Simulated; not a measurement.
**TaSe2 (P6_3/mmc): from the cell to its phonons**

Wanted: vibrations and spectra of TaSe2 (P6_3/mmc); the cell is already relaxed. After the zone centre comes a 3×3×1 q mesh on a 12×12×4 k mesh.

Method: DFT PBEsol, scalar-relativistic, plane waves, PAW; PAW set soft_1.

**What experiment says.**

For TaSe2, 2H hexagonal (single crystal grown by chemical vapour transport, cleaved, 300 K), “Doping effects on charge density instability in non-centrosymmetric PbxTaSe2” (2015, arxiv:1505.00748) gives, by micro-Raman, 532 nm: Raman mode (E2g(1), in-plane Ta-Se stretching) 209 cm⁻¹; Raman mode (A1g, out-of-plane Se vibration) 236 cm⁻¹.

Report form: the programs' logs are mostly left out.

**1. Set-up**

The structure is hexagonal, space group P6_3/mmc (No. 194). The conventional cell has a = 3.417 Å, b = 3.417 Å, c = 12.651 Å, α = 90.00°, β = 90.00°, γ = 120.00°. Ta has 6 Se at 2.58 Å nearest. Nearest to Se lie 3 Ta at 2.58 Å. Farther neighbours and most contacts between anions are not listed.

**2. Zone-centre response**

The cell comes from relaxations at this level that are not shown. The zone centre comes first: it holds the modes that light can see, as far as symmetry allows. No field response is asked, since the mesh shows no gap.

File input.yaml:

```yaml
crystal:
  lattice:
    - [3.4168759383, 0.0, 0.0]
    - [-1.7084379691, 2.9591013642, 0.0]
    - [0.0, 0.0, 12.6511924696]
  atoms:
    - { symbol: Ta, position: [0.0, 0.0, 0.25] }
    - { symbol: Ta, position: [0.0, 0.0, 0.75] }
    - { symbol: Se, position: [0.3333333333, 0.6666666667, 0.1179985061] }
    - { symbol: Se, position: [0.6666666667, 0.3333333333, 0.6179985061] }
    - { symbol: Se, position: [0.3333333333, 0.6666666667, 0.3820014939] }
    - { symbol: Se, position: [0.6666666667, 0.3333333333, 0.8820014939] }
kpoints:
  mp_grid: { grid: [12, 12, 4] }
hamiltonian:
  xc: pbesol
  pseudopotentials: { kind: paw, paw: { folder: soft_1 }, xc_functional: pbe }
scf:
  occupations: { method: methfessel_paxton, width: 0.2 }
output:
  eigenvalues: true
phonons:
  method: dfpt
```

Launch:

```sh
dft run input.yaml --threads 16 --pin off --max-ram 61440MiB --backend cuda --events-out ev --progress --plain --runs-dir out --max-vram 78GiB
```

Wall time 6.2 s (1 × NVIDIA GB200 with 16 threads of Arm Neoverse V2, shared host); peak memory 3.3 GiB; 20 s of CPU time.

This step gave:

```yaml
volume_per_atom: 21.32 Å³
gap_on_the_k_mesh: 0 eV
sum_rule_residual_before_enforcement: 5.36e-5 eV/Å²
point_group: 6/mmm
highest_optical_mode_at_the_zone_centre_no_lo_to_term: 266.6 cm⁻¹
lowest_optical_zone_centre_mode: 20.9 cm⁻¹
```

Patterns of degenerate modes are one choice out of their space. Modes at Γ, with each element's share of the kinetic energy:

```
mode  frequency (cm⁻¹)  symmetry  Ta %  Se %
   1               0.0  acoustic    53    47
   2               0.0  acoustic    53    47
   3               0.0  acoustic    53    47
   4              20.9       E2g    54    46
   5              20.9       E2g    54    46
   6              31.6       B1g    56    44
   7             134.9       E1g     0   100
   8             134.9       E1g     0   100
   9             136.6       E2u     0   100
  10             136.6       E2u     0   100
  11             204.9       E2g    46    54
  12             204.9       E2g    46    54
  13             207.3       E1u    47    53
  14             207.3       E1u    47    53
  15             228.3       B2u     0   100
  16             233.3       A1g     0   100
  17             243.3       A2u    47    53
  18             266.6       B1g    44    56
```

Displacements in mode 4 (20.9 cm⁻¹), the largest set to 1:
```
Ta1  1.00 -0.01  0.00
Ta2 -1.00  0.01  0.00
Se3  0.99 -0.01  0.00
Se4 -0.99  0.01  0.00
Se5  0.99 -0.01  0.00
Se6 -0.99  0.01  0.00
```

Displacements in mode 10 (136.6 cm⁻¹), the largest set to 1:
```
Ta1  0.00  0.00  0.00
Ta2  0.00  0.00  0.00
Se3 -1.00  0.00  0.00
Se4  1.00  0.00  0.00
Se5  1.00  0.00  0.00
Se6 -1.00  0.00  0.00
```

Before it was imposed, the acoustic sum rule was missed by 5.4e-5 eV/Å². Small misses are needed for a sound result but don't prove that mesh and cutoff are converged. The lowest optical mode is real, 20.9 cm⁻¹.

**3. Response at finite wavevector**

The mesh has a single point along some directions, so zone-edge points there are not solved. Linear response on a 3×3×1 q mesh gives force constants as far as a supercell of that size would.

input.yaml: that of step 2 with these lines changed.

```diff
@@ -23 +23,9 @@
   method: dfpt
+  qmesh: [3, 3, 1]
+  temperatures: { t_max: 1000, t_step: 50 }
+  qpath:
+    path:
+      - [[0.0, 0.0, 0.0], [0.5, 0.0, 0.0], [0.33333333, 0.33333333, 0.0], [0.0, 0.0, 0.0], [0.0, 0.0, 0.5], [0.5, 0.0, 0.5], [0.33333333, 0.33333333, 0.5], [0.0, 0.0, 0.5]]
+      - [[0.5, 0.0, 0.5], [0.5, 0.0, 0.0]]
+      - [[0.33333333, 0.33333333, 0.0], [0.33333333, 0.33333333, 0.5]]
+    npoints: 10
```

Elapsed: 7.2 s, on 1 × NVIDIA GB200 with 16 threads; peak memory 3.9 GiB; 21 s of CPU time.

This step gave:

```
sum-rule residual before enforcement                    : 5.45e-5 eV/Å²
lowest frequency on the path                            : -76.28 cm⁻¹
highest frequency on the path or at a solved wavevector : 266.6 cm⁻¹
lowest mode on the q mesh (acoustic modes at Γ apart)   : -59.03 cm⁻¹
```

Frequencies (cm⁻¹) solved at each irreducible wavevector; negative means imaginary. Frequencies by wavevector, by row:

```
q in reciprocal lattice units  star  mode 1  mode 2  mode 3  mode 4  mode 16  mode 17  mode 18
                        0 0 0     1       0       0       0    20.9    233.3    243.3    266.6
                   0 0.3333 0     6     -59   -40.2    62.8    69.9      224    231.1      234
              0.3333 0.3333 0     2    65.9    65.9    90.1    93.6    193.2    240.2    240.2
```

Interpolated from a 3×3×1 q mesh. The phonon branches at the labelled points (cm⁻¹):

```
    point  branch 1  branch 2  branch 3  branch 4  branch 15  branch 16  branch 17  branch 18
        Γ         0         0         0        21        228        233        243        267
  halfway       -17        35        45        52        225        230        234        239
        M       -76       -71        83        87        214        214        233        235
  halfway       -31       -17        88        88        206        207        236        238
        K        66        66        90        94        193        193        240        240
  halfway       -12         6        56        57        219        231        231        234
        Γ         0         0         0        21        228        233        243        267
  halfway         8         8        12        19        228        230        249        264
        A        15        15        15        15        228        228        257        257
  halfway        21        21        49        49        228        228        236        236
        L       -74       -74        86        86        214        214        234        234
  halfway       -25       -25        88        88        207        207        237        237
        H        66        66        92        92        192        192        240        240
  halfway        -7        -7        56        56        223        223        234        234
        A        15        15        15        15        228        228        257        257
jump to L       -74       -74        86        86        214        214        234        234
  halfway       -76       -72        84        87        214        214        234        235
        M       -76       -71        83        87        214        214        233        235
jump to K        66        66        90        94        193        193        240        240
  halfway        66        66        91        93        193        193        240        240
        H        66        66        92        92        192        192        240        240
```

Tetrahedra on a 21×21×5 mesh, mean over bins of 5 cm-1. Interpolated from a 3×3×1 q mesh. Phonon density of states against wavenumber; read off at these points:

```
wavenumber (cm⁻¹)  phonon density of states (1/cm⁻¹/cell)
              -78                                  6.5e-4
              -68                                  0.0181
              -52                                  0.0169
              -42                                  0.0164
              -28                                  0.0143
              -18                                  0.0153
               -8                                 0.00909
                8                                  0.0104
               18                                  0.0204
               28                                  0.0513
               42                                  0.0392
               52                                  0.0409
               68                                  0.0447
               78                                  0.0627
               88                                   0.116
              102                                  0.0276
              112                                  0.0263
              122                                       0
              138                                  0.0217
              148                                  0.0359
              162                                   0.173
              168                                   0.199
              172                                   0.106
              182                                   0.168
              188                                   0.269
              198                                   0.139
              208                                  0.0587
              212                                  0.0941
              218                                  0.0441
              232                                   0.218
              242                                  0.0245
              258                                 0.00788
              268                                  3.3e-4
```

The partial phonon density of states has structure finer than the step of the table below, so its rows give means over 10 cm⁻¹, whole bins alone (the curve runs from -86.2 to 285 cm⁻¹). Peaks (cm⁻¹: height): Se 86.4: 0.0306, 165.7: 0.164, 186.7: 0.221, 233.3: 0.171; Ta -55.8: 0.0185, -27.9: 0.018, 32.8: 0.0419, 86.4: 0.0778, 163.4: 0.0266, 212.3: 0.0248, 235.6: 0.0451.

Phonopy on the run's constants, 19x19x5 mesh, Gaussian sigma 2.6 cm-1. Interpolated from a 3×3×1 q mesh. Partial phonon density of states against wavenumber; means over each step; values in 1/cm⁻¹/cell:

```
wavenumber (cm⁻¹)       Se       Ta
              -80   4.4e-4  0.00153
              -70  0.00334   0.0120
              -60  0.00384   0.0145
              -50  0.00316   0.0124
              -40  0.00321   0.0130
              -30  0.00433   0.0175
              -20  0.00309   0.0120
              -10   7.4e-4  0.00286
                0   5.0e-4  0.00121
               10  0.00373  0.00850
               20  0.00974   0.0172
               30   0.0197   0.0348
               40   0.0156   0.0284
               50   0.0136   0.0247
               60   0.0149   0.0293
               70   0.0167   0.0329
               80   0.0236   0.0542
               90   0.0221   0.0581
              100  0.00773   0.0227
              110  0.00652   0.0187
              120  0.00192  0.00494
              130  0.00235   9.7e-6
              140   0.0252   8.7e-5
              150   0.0418  0.00133
              160    0.116   0.0195
              170    0.135   0.0171
              180    0.136   0.0131
              190    0.178   0.0136
              200    0.106   0.0158
              210   0.0570   0.0212
              220   0.0303   0.0156
              230    0.105   0.0275
              240   0.0773   0.0253
              250  0.00820  0.00534
              260  0.00356  0.00259
              270   4.0e-4   3.1e-4
```

Symmetry leaves 3 wavevectors to solve. The lowest mode among them, the acoustic zeros apart, lies at q = (0, 0.333, 0) and is imaginary, 59.0i cm⁻¹, so the energy falls along it. Between them the interpolated path dips to 76i cm⁻¹.

**4. Another isotope**

An isotope changes the mass and not the force constants, so no new electronic calculation is needed; the shifts show which modes move this element.

The same force constants with the mass of Se changed from 78.971 to 81.917 u (phonopy, no LO-TO term). Both lists are sorted by frequency; levels can cross, so a row need not hold one and the same mode. Modes under 3 cm⁻¹ are left out. Isotope shifts, by row, the first 40 of 51 rows:

```
              q  rank  natural mass (cm⁻¹)  changed mass (cm⁻¹)
          0 0 0     4                 20.9                20.72
          0 0 0     5                 20.9                20.72
          0 0 0     6                31.63                31.37
          0 0 0     7                134.9                132.4
          0 0 0     8                134.9                132.4
          0 0 0     9                136.6                134.2
          0 0 0    10                136.6                134.2
          0 0 0    11                204.9                202.9
          0 0 0    12                204.9                202.9
          0 0 0    13                207.3                205.3
          0 0 0    14                207.3                205.3
          0 0 0    15                228.3                224.2
          0 0 0    16                233.3                  229
          0 0 0    17                243.3                  241
          0 0 0    18                266.6                263.9
     0 0.3333 0     1               -59.02               -58.81
     0 0.3333 0     2               -40.19               -40.05
     0 0.3333 0     3                62.74                62.29
     0 0.3333 0     4                69.86                69.45
     0 0.3333 0     5                70.69                 70.2
     0 0.3333 0     6                 74.8                74.36
     0 0.3333 0     7                159.2                156.3
     0 0.3333 0     8                160.7                158.6
     0 0.3333 0     9                161.5                158.7
     0 0.3333 0    10                163.5                161.6
     0 0.3333 0    11                183.8                180.5
     0 0.3333 0    12                189.3                185.9
     0 0.3333 0    13                190.1                186.8
     0 0.3333 0    14                191.8                188.5
     0 0.3333 0    15                215.5                213.1
     0 0.3333 0    16                  224                221.5
     0 0.3333 0    17                231.1                227.6
     0 0.3333 0    18                  234                230.5
0.3333 0.3333 0     1                65.91                65.75
0.3333 0.3333 0     2                65.91                65.76
0.3333 0.3333 0     3                90.06                89.64
0.3333 0.3333 0     4                93.63                93.19
0.3333 0.3333 0     5                  117                116.4
0.3333 0.3333 0     6                  117                116.4
0.3333 0.3333 0     7                182.3                  179
```

A mode of this element alone would shift by -1.81 %. The highest zone-centre frequency without the field goes from 266.6 to 263.9 cm⁻¹ (-1.0 %). The product of the frequency ratios over all optical modes at Γ is 0.823; the product rule, (m/m′)^(3k/2) (M′/M)^(3/2) with k = 4 such atoms and M the mass of the cell, gives 0.824.

**5. Outcome**

```
space group (within 0.01 Å)                             : P6_3/mmc
volume per atom                                         : 21.3 Å³
electronic character                                    : no gap on this mesh
highest optical mode at the zone centre (no LO-TO term) : 267 cm⁻¹
lowest optical zone-centre mode                         : 20.9 cm⁻¹
lowest mode on the q mesh (acoustic modes at Γ apart)   : -59.0 cm⁻¹
highest frequency on the path or at a solved wavevector : 267 cm⁻¹
imaginary modes on the 3×3×1 q mesh                     : yes
```

What this shows: Modes are clearly imaginary (beyond 10i cm⁻¹) at 1 of the 3 irreducible wavevectors, most at q = (0, 0.333, 0) (59.0i cm⁻¹), so this structure is not a minimum of the energy. The optical modes at Γ span 21 to 267 cm⁻¹. Magnetic starts were tried first and their moments did not last, so the runs shown are non-magnetic; if the real compound is magnetic, its cell and modes can differ much. With no gap, or one that is small against the smearing, the frequencies hang on the k mesh and the smearing, most of all near Kohn anomalies. Spin-orbit coupling is left out, which can matter for the heavy elements here. The PAW files were made for PBE and serve the other functionals too. These are harmonic frequencies at zero temperature: anharmonic shifts, linewidths and thermal expansion are left out.

Comparison with the measured values:

| quantity | measured | PBEsol, PAW; PAW set soft_1 |
| --- | --- | --- |
| Raman mode, E2g(1), in-plane Ta-Se … (cm⁻¹) | 209 | 205 (-2.0 %) |
| Raman mode, A1g, out-of-plane Se … (cm⁻¹) | 236 | 233 (-1.2 %) |

Measured values from arxiv:1505.00748 (2015).

How well it matches: The Raman mode is off by -2.0 %: good agreement. The Raman mode is off by -1.2 %: good agreement. The grades are ours: good and fair within 3 and 7 % for the Raman mode. Zero-point motion and thermal motion (measured at up to 300 K) are not in the computed Raman mode.

[Logs are printed without paths, hosts, clocks, repeated set-up lines and the standing remarks that a program may print on its own settings, such as how far it seeks lower states.]

[Hosts, paths, dates, database ids (printed as entryN), source tags and the programs' standing remarks are cut or masked in the printed files.]
